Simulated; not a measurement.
**NiS (model structure) sheet: optical absorption**

Aim: how much light one layer of NiS (model structure) absorbs, and at which energies. The cell was made here by substitution or stacking, whether or not such a phase is known.

Program: an electronic-structure code. Level of theory: DFT, PBE+U, plane-wave PAW, default files, scalar-relativistic, independent-particle optical response without local fields. Results are calculated unless marked as measured.

Most raw output is cut from this account.

In doubt: warnings of the run leave room for a lower electronic state (step 2), so energies may not be the lowest and differences between runs may mislead.

### Step 1. The structure

The cell holds 4 atoms: 2 Ni and 2 S. Its edges and angles: a = 3.474 Å, b = 3.474 Å, c = 29.222 Å, α = 90.0°, β = 90.0°, γ = 90.0°. All Se replaced by S in a single layer of NiSe. Vacuum lies along c. The height across the vacuum is the one that the program set for its solve, not the one typed.

### Step 2. Relaxation

The structure was built or cut out here, so it is relaxed before any spectrum is computed.

This step: DFT, PBE+U, plane-wave PAW, default files, scalar-relativistic, relaxation.

input.yaml reads:

```yaml
crystal:
  lattice:
    - [3.47404724, 0.0, 0.0]
    - [0.0, 3.47404724, 0.0]
    - [0.0, 0.0, 18.86977547]
  atoms:
    - { symbol: Ni, position: [0.5, 0.0, 0.5], spin: 1.0 }
    - { symbol: Ni, position: [0.0, 0.5, 0.5], spin: 1.0 }
    - { symbol: S, position: [0.0, 0.0, 0.57183437] }
    - { symbol: S, position: [0.5, 0.5, 0.42816563] }
  periodic: [true, true, false]
magnetization:
  spin_polarized: true
kpoints:
  mp_grid: { grid: [8, 8, 1] }
scf:
  occupations: { method: fermi_dirac, width: 0.05 }
hamiltonian:
  xc: pbe
  pseudopotentials: { kind: paw }
  hubbard: [{ species: Ni, l: d, u_eff: 6.2 }]
output:
  forces: true
  stress: true
relax:
  f_tol: 0.02
  max_steps: 50
  cell: {}
```

The run is started by

```sh
$ dft run input.yaml --threads 4 --pin off --max-ram 8192MiB --backend cpu --events-out ev --progress --plain --runs-dir out
```

Wall time 84 s (4 threads of AMD EPYC 9R45, shared host); peak memory 1.7 GiB.

With the open boundary the program solves in a cell lengthened to 29.2 Å along the normal; volumes below are of that cell.

Relaxation path:

| step | energy less that of the first step (eV) | largest force component (eV/Å) | volume (Å³) |
| --- | --- | --- | --- |
| 1 | 0.0000 | 0.6272 | 352.68 |
| 2 | -0.1615 | 0.3151 | 367.98 |
| 3 | -0.3445 | 0.0838 | 403.95 |
| 4 | -0.4282 | 0.4487 | 428.51 |
| 5 | -0.4758 | 0.0024 | 451.83 |
| 6 | -0.4778 | 0.0134 | 446.13 |
| 7* | -0.5094 | 0.0216 | 446.13 |
| 8 | -0.5187 | 0.0052 | 456.22 |
| 9 | -0.5204 | 0.0047 | 463.20 |
| 10* | -0.5211 | 0.0048 | 463.20 |
| 11 | -0.9866 | 0.2348 | 463.20 |
| 12 | -0.9971 | 0.1390 | 458.93 |
| 13 | -1.0044 | 0.0064 | 450.27 |
| 14 | -1.0045 | 0.0031 | 449.29 |
| 15* | -1.0038 | 0.0031 | 449.29 |
| 15* | -1.0038 | 0.0031 | 449.29 |

Relaxation steps marked * repeat the geometry before them on a plane-wave basis chosen anew for their cell, so energy and pressure can jump there.

| cell as run | before | after | change |
| --- | --- | --- | --- |
| a (Å) | 3.474 | 3.921 | +12.9 % |
| b (Å) | 3.474 | 3.921 | +12.9 % |

The atoms that moved most (Å, along periodic axes as changes of fractional coordinates times the final cell, across vacuum about the mean position):

| atom | dx | dy | dz | length |
| --- | --- | --- | --- | --- |
| S4 | 0.000 | 0.000 | 0.136 | 0.136 |
| S3 | 0.000 | 0.000 | -0.136 | 0.136 |

Final coordinates:

```xyz
4
Lattice="3.9211 0.0000 0.0000 0.0000 3.9211 0.0000 0.0000 0.0000 29.2220" Properties=species:S:1:pos:R:3
Ni    1.9606    0.0000    9.4349
Ni    0.0000    1.9606    9.4349
S     0.0000    0.0000   10.6540
S     1.9606    1.9606    8.2158
```

The relaxation ends with a largest force component of 0.0031 eV/Å.

### Step 3. Ground state and bands

First the ground state: is it a metal or has it a gap?

This step: DFT, PBE+U, plane-wave PAW, default files, scalar-relativistic, ground state.

The cell differs from the one that the last finished run ended in (c 29.222 → 17.440 Å).

input.yaml reads:

```yaml
crystal:
  lattice:
    - [3.9211025506, 0.0, 0.0]
    - [0.0, 3.9211025506, 0.0]
    - [0.0, 0.0, 17.44]
  atoms:
    - { symbol: Ni, position: [0.5, 0.0, 0.5], spin: 1.0 }
    - { symbol: Ni, position: [0.0, 0.5, 0.5], spin: 1.0 }
    - { symbol: S, position: [0.0, 0.0, 0.5699023978] }
    - { symbol: S, position: [0.5, 0.5, 0.4300976022] }
magnetization:
  spin_polarized: true
kpoints:
  mp_grid: { grid: [7, 7, 1] }
  band_path:
    path: [[0.5, 0.5, 0.0], [0.0, 0.0, 0.0], [0.0, 0.5, 0.0], [0.5, 0.5, 0.0]]
    npoints: 20
scf:
  occupations: { method: fermi_dirac, width: 0.05 }
  n_extra_bands: 9
hamiltonian:
  xc: pbe
  pseudopotentials: { kind: paw }
  hubbard: [{ species: Ni, l: d, u_eff: 6.2 }]
output:
  forces: true
  stress: true
  populations: true
  write_bands: true
  write_density: true
  write_potential: true
  elf: true
  volumetric_format: npy
```

The job ended after 7.1 s (4 threads; peak memory 1.1 GiB).

This step gave:

* free energy: -13479.4267 eV
* Fermi energy: -2.417 eV
* magnetization: 1.872 μB
* absolute magnetization: 2.078 μB
* site moments: 0.9079, 0.9079, -0.01532, -0.01532 μB
* electrons: 48
* symmetry operations: 16
* gap on the path: 0 eV

There are states at the Fermi level within the smearing, so the occupations stay smeared and the carriers get a Drude term.

Both spins together. Electronic bands along the path, in eV, zero at the Fermi level; # counts the bands kept:

| point | #26 | #27 | #28 | #29 | #30 | #31 | #32 | #33 |
| --- | --- | --- | --- | --- | --- | --- | --- | --- |
| M | -2.16 | -2.16 | -1.79 | -1.79 | -1.70 | -1.70 | 2.62 | 2.62 |
| halfway | -1.46 | -0.40 | -0.34 | -0.21 | -0.14 | 0.15 | 2.94 | 3.09 |
| Γ | -1.17 | 0.21 | 0.82 | 0.82 | 1.19 | 1.19 | 2.91 | 3.26 |
| halfway | -0.60 | 0.07 | 0.08 | 0.13 | 0.65 | 1.00 | 3.01 | 3.22 |
| X | -0.18 | -0.18 | 0.02 | 0.02 | 0.37 | 0.37 | 2.99 | 2.99 |
| halfway | -1.16 | -1.16 | -0.77 | -0.77 | -0.70 | -0.70 | 2.82 | 2.82 |
| M | -2.16 | -2.16 | -1.79 | -1.79 | -1.70 | -1.70 | 2.62 | 2.62 |

Spin density in the ca plane at fractional y = 0.000, with atoms of Ni and S within 0.2 Å of it.

Values in units of 1e-1 e/Å³, 5 rows by 16 columns, each cell a mean:
```
 0.0  0.0  0.0  0.0  0.0  0.0  0.0  0.0 -0.1  0.0  0.0  0.0  0.0  0.0  0.0  0.0
 0.0  0.0  0.0  0.0  0.0  0.0  0.0  1.3  2.6  0.0  0.0  0.0  0.0  0.0  0.0  0.0
 0.0  0.0  0.0  0.0  0.0  0.0  0.0  2.6  8.0  0.0  0.0  0.0  0.0  0.0  0.0  0.0
 0.0  0.0  0.0  0.0  0.0  0.0  0.0  0.7  1.0  0.0  0.0  0.0  0.0  0.0  0.0  0.0
 0.0  0.0  0.0  0.0  0.0  0.0  0.0  0.0 -0.2 -0.1  0.0  0.0  0.0  0.0  0.0  0.0
```
Atoms in or near the plane, at fractional coordinates: Ni at (0.50, 0.50), S at (0.57, 0.00).

ELF in the ca plane at fractional y = 0.000, with atoms of Ni and S within 0.2 Å of it. It is the smooth field of the valence electrons, not physical close to the nuclei.

Ten even steps from '0' (0.00) to '9' (0.93), each cell a mean:
```
00000000000000000000136853899731000000000000
00000000000000000000113688987520000000000000
00000000000000000001111246653100000000000000
00000000000000000011244322110000000000000000
00000000000000000011256321100000000000000000
00000000000000000011123223321000000000000000
00000000000000000001111367875310000000000000
00000000000000000000125877998631000000000000
00000000000000000000136730799741000000000000
```
Atoms in or near the plane, at fractional coordinates: Ni at (0.50, 0.50), S at (0.57, 0.00).

### Step 4. Spectrum

The spectrum is a sum over vertical transitions between filled and empty bands at the fixed density, so many empty bands are needed.

This step: DFT, PBE+U, plane-wave PAW, default files, scalar-relativistic, independent-particle optical response without local fields.

input.yaml, the sections that differ from step 3:

```yaml
kpoints:
  mp_grid: { grid: [9, 9, 1] }
scf:
  occupations: { method: fermi_dirac, width: 0.05 }
output:
  optics:
    e_range: [0, 15]
    de: 0.05
    sigma: 0.1
    drude_damping: 0.1
    nscf_kmesh: { grid: [16, 16, 1] }
    bands: { spectra_wanted_up_to: 15 }
# crystal, magnetization, hamiltonian: as in step 3
```

It took 49 s on 4 threads; peak memory 2.7 GiB; 3 min of CPU time.

Numbers from this step:

| Property | Result |
| --- | --- |
| magnetization | 1.921 μB |
| absolute magnetization | 2.083 μB |
| site moments | 0.9175, 0.9175, -0.005202, -0.005202 μB |
| strongest absorbance peak | 9.573 eV |
| peak absorbance | 13.37 % |
| bands summed | 80 |
| spectra valid up to | 21.22 eV |
| program's estimate of the k-sum error in Im epsilon | 0.32 % |
| electrons in the f-sum | 18.83 |

The absorbance of the free sheet, E ∥ x or y has structure finer than the step of the table below, so its rows give means over 0.5 eV, whole bins alone (the curve runs from 0.3 to 15 eV). Peaks (eV: height): 2.45: 4.29, 7.10: 12.0, 9.55: 13.4.

The absorbance of the free sheet, E ∥ x or y by photon energy; means over each step:

| photon energy (eV) | absorbance of the free sheet, E ∥ x or y (%) |
| --- | --- |
| 1.0 | 1.48 |
| 1.5 | 0.918 |
| 2.0 | 2.58 |
| 2.5 | 2.95 |
| 3.0 | 0.535 |
| 3.5 | 1.02 |
| 4.0 | 1.62 |
| 4.5 | 2.44 |
| 5.0 | 2.40 |
| 5.5 | 5.51 |
| 6.0 | 6.46 |
| 6.5 | 7.47 |
| 7.0 | 10.3 |
| 7.5 | 9.09 |
| 8.0 | 8.51 |
| 8.5 | 8.99 |
| 9.0 | 11.5 |
| 9.5 | 12.9 |
| 10.0 | 10.9 |
| 10.5 | 8.60 |
| 11.0 | 7.35 |
| 11.5 | 6.31 |
| 12.0 | 4.98 |
| 12.5 | 5.30 |
| 13.0 | 4.72 |
| 13.5 | 3.80 |
| 14.0 | 3.56 |
| 14.5 | 3.90 |

The Im polarisability per area, E ∥ x or y has structure finer than the step of the table below, so its rows give means over 0.5 eV, whole bins alone (the curve runs from 0.3 to 15 eV). Peaks (eV: height): 2.10: 2.84, 2.45: 2.88, 3.35: 0.739, 6.40: 2.23, 7.10: 3.04, 9.55: 2.55.

The Im polarisability per area, E ∥ x or y by photon energy; means over each step:

| photon energy (eV) | Im polarisability per area, E ∥ x or y (Å) |
| --- | --- |
| 1.0 | 2.52 |
| 1.5 | 0.960 |
| 2.0 | 2.05 |
| 2.5 | 1.96 |
| 3.0 | 0.280 |
| 3.5 | 0.466 |
| 4.0 | 0.640 |
| 4.5 | 0.871 |
| 5.0 | 0.774 |
| 5.5 | 1.66 |
| 6.0 | 1.81 |
| 6.5 | 1.96 |
| 7.0 | 2.59 |
| 7.5 | 2.11 |
| 8.0 | 1.83 |
| 8.5 | 1.83 |
| 9.0 | 2.28 |
| 9.5 | 2.45 |
| 10.0 | 1.93 |
| 10.5 | 1.42 |
| 11.0 | 1.14 |
| 11.5 | 0.923 |
| 12.0 | 0.688 |
| 12.5 | 0.704 |
| 13.0 | 0.600 |
| 13.5 | 0.461 |
| 14.0 | 0.415 |
| 14.5 | 0.440 |

Table of Re polarisability per area, E ∥ x or y by photon energy:

photon energy (eV), Re polarisability per area, E ∥ x or y (Å) and a bar from the least value:
```
      0.5      -34.0 
      1.0       -9.0 #####################
      1.5       -2.3 ###########################
      2.0        0.4 #############################
      2.5       -1.8 ###########################
      3.0       -0.2 ############################
      3.5        0.2 #############################
      4.0        1.2 ##############################
      4.5        1.2 ##############################
      5.0        1.3 ##############################
      5.5        1.7 ##############################
      6.0        1.1 ##############################
      6.5        0.8 #############################
      7.0        1.2 ##############################
      7.5        0.0 #############################
      8.0        0.2 #############################
      8.5        0.3 #############################
      9.0        0.2 #############################
      9.5       -0.4 ############################
     10.0       -1.1 ############################
     10.5       -1.2 ############################
     11.0       -1.0 ############################
     11.5       -1.0 ############################
     12.0       -0.9 ############################
     12.5       -0.7 ############################
     13.0       -0.8 ############################
     13.5       -0.7 ############################
     14.0       -0.6 ############################
     14.5       -0.5 ############################
     15.0       -0.6 ############################
```

### Step 5. Results

| Property | Result |
| --- | --- |
| gap on the path | 0 eV |
| strongest absorbance peak | 9.57 eV |
| peak absorbance | 13.4 % |

What this shows: At this level (PBE+U, independent particles) the NiS sheet is metallic or nearly so and absorbs 3.4 % of green light at normal incidence. In the base run the highest peak of the absorbance, the carriers’ rise at the lowest energies apart, is 13.4 % of normally incident light, at 9.57 eV (E ∥ x, up to 15 eV). The carriers' damping of 0.1 eV is typed, not computed; it shapes the response at the lowest energies. The magnetic state comes from one start and need not be the lowest. In the base run the cell is 17.4 Å high, and the in-plane polarisability is (ε − 1) times that height over 4π; a run in another cell uses its own height. The Fermi-Dirac width of 0.05 eV acts as an electron temperature of 580 K in the carriers' term.

[Logs are printed without paths, hosts, clocks, repeated set-up lines and the standing remarks that a program may print on its own settings, such as how far it seeks lower states.]

[Hosts, paths, dates, database ids (printed as entryN), source tags and the programs' standing remarks are cut or masked in the printed files.]
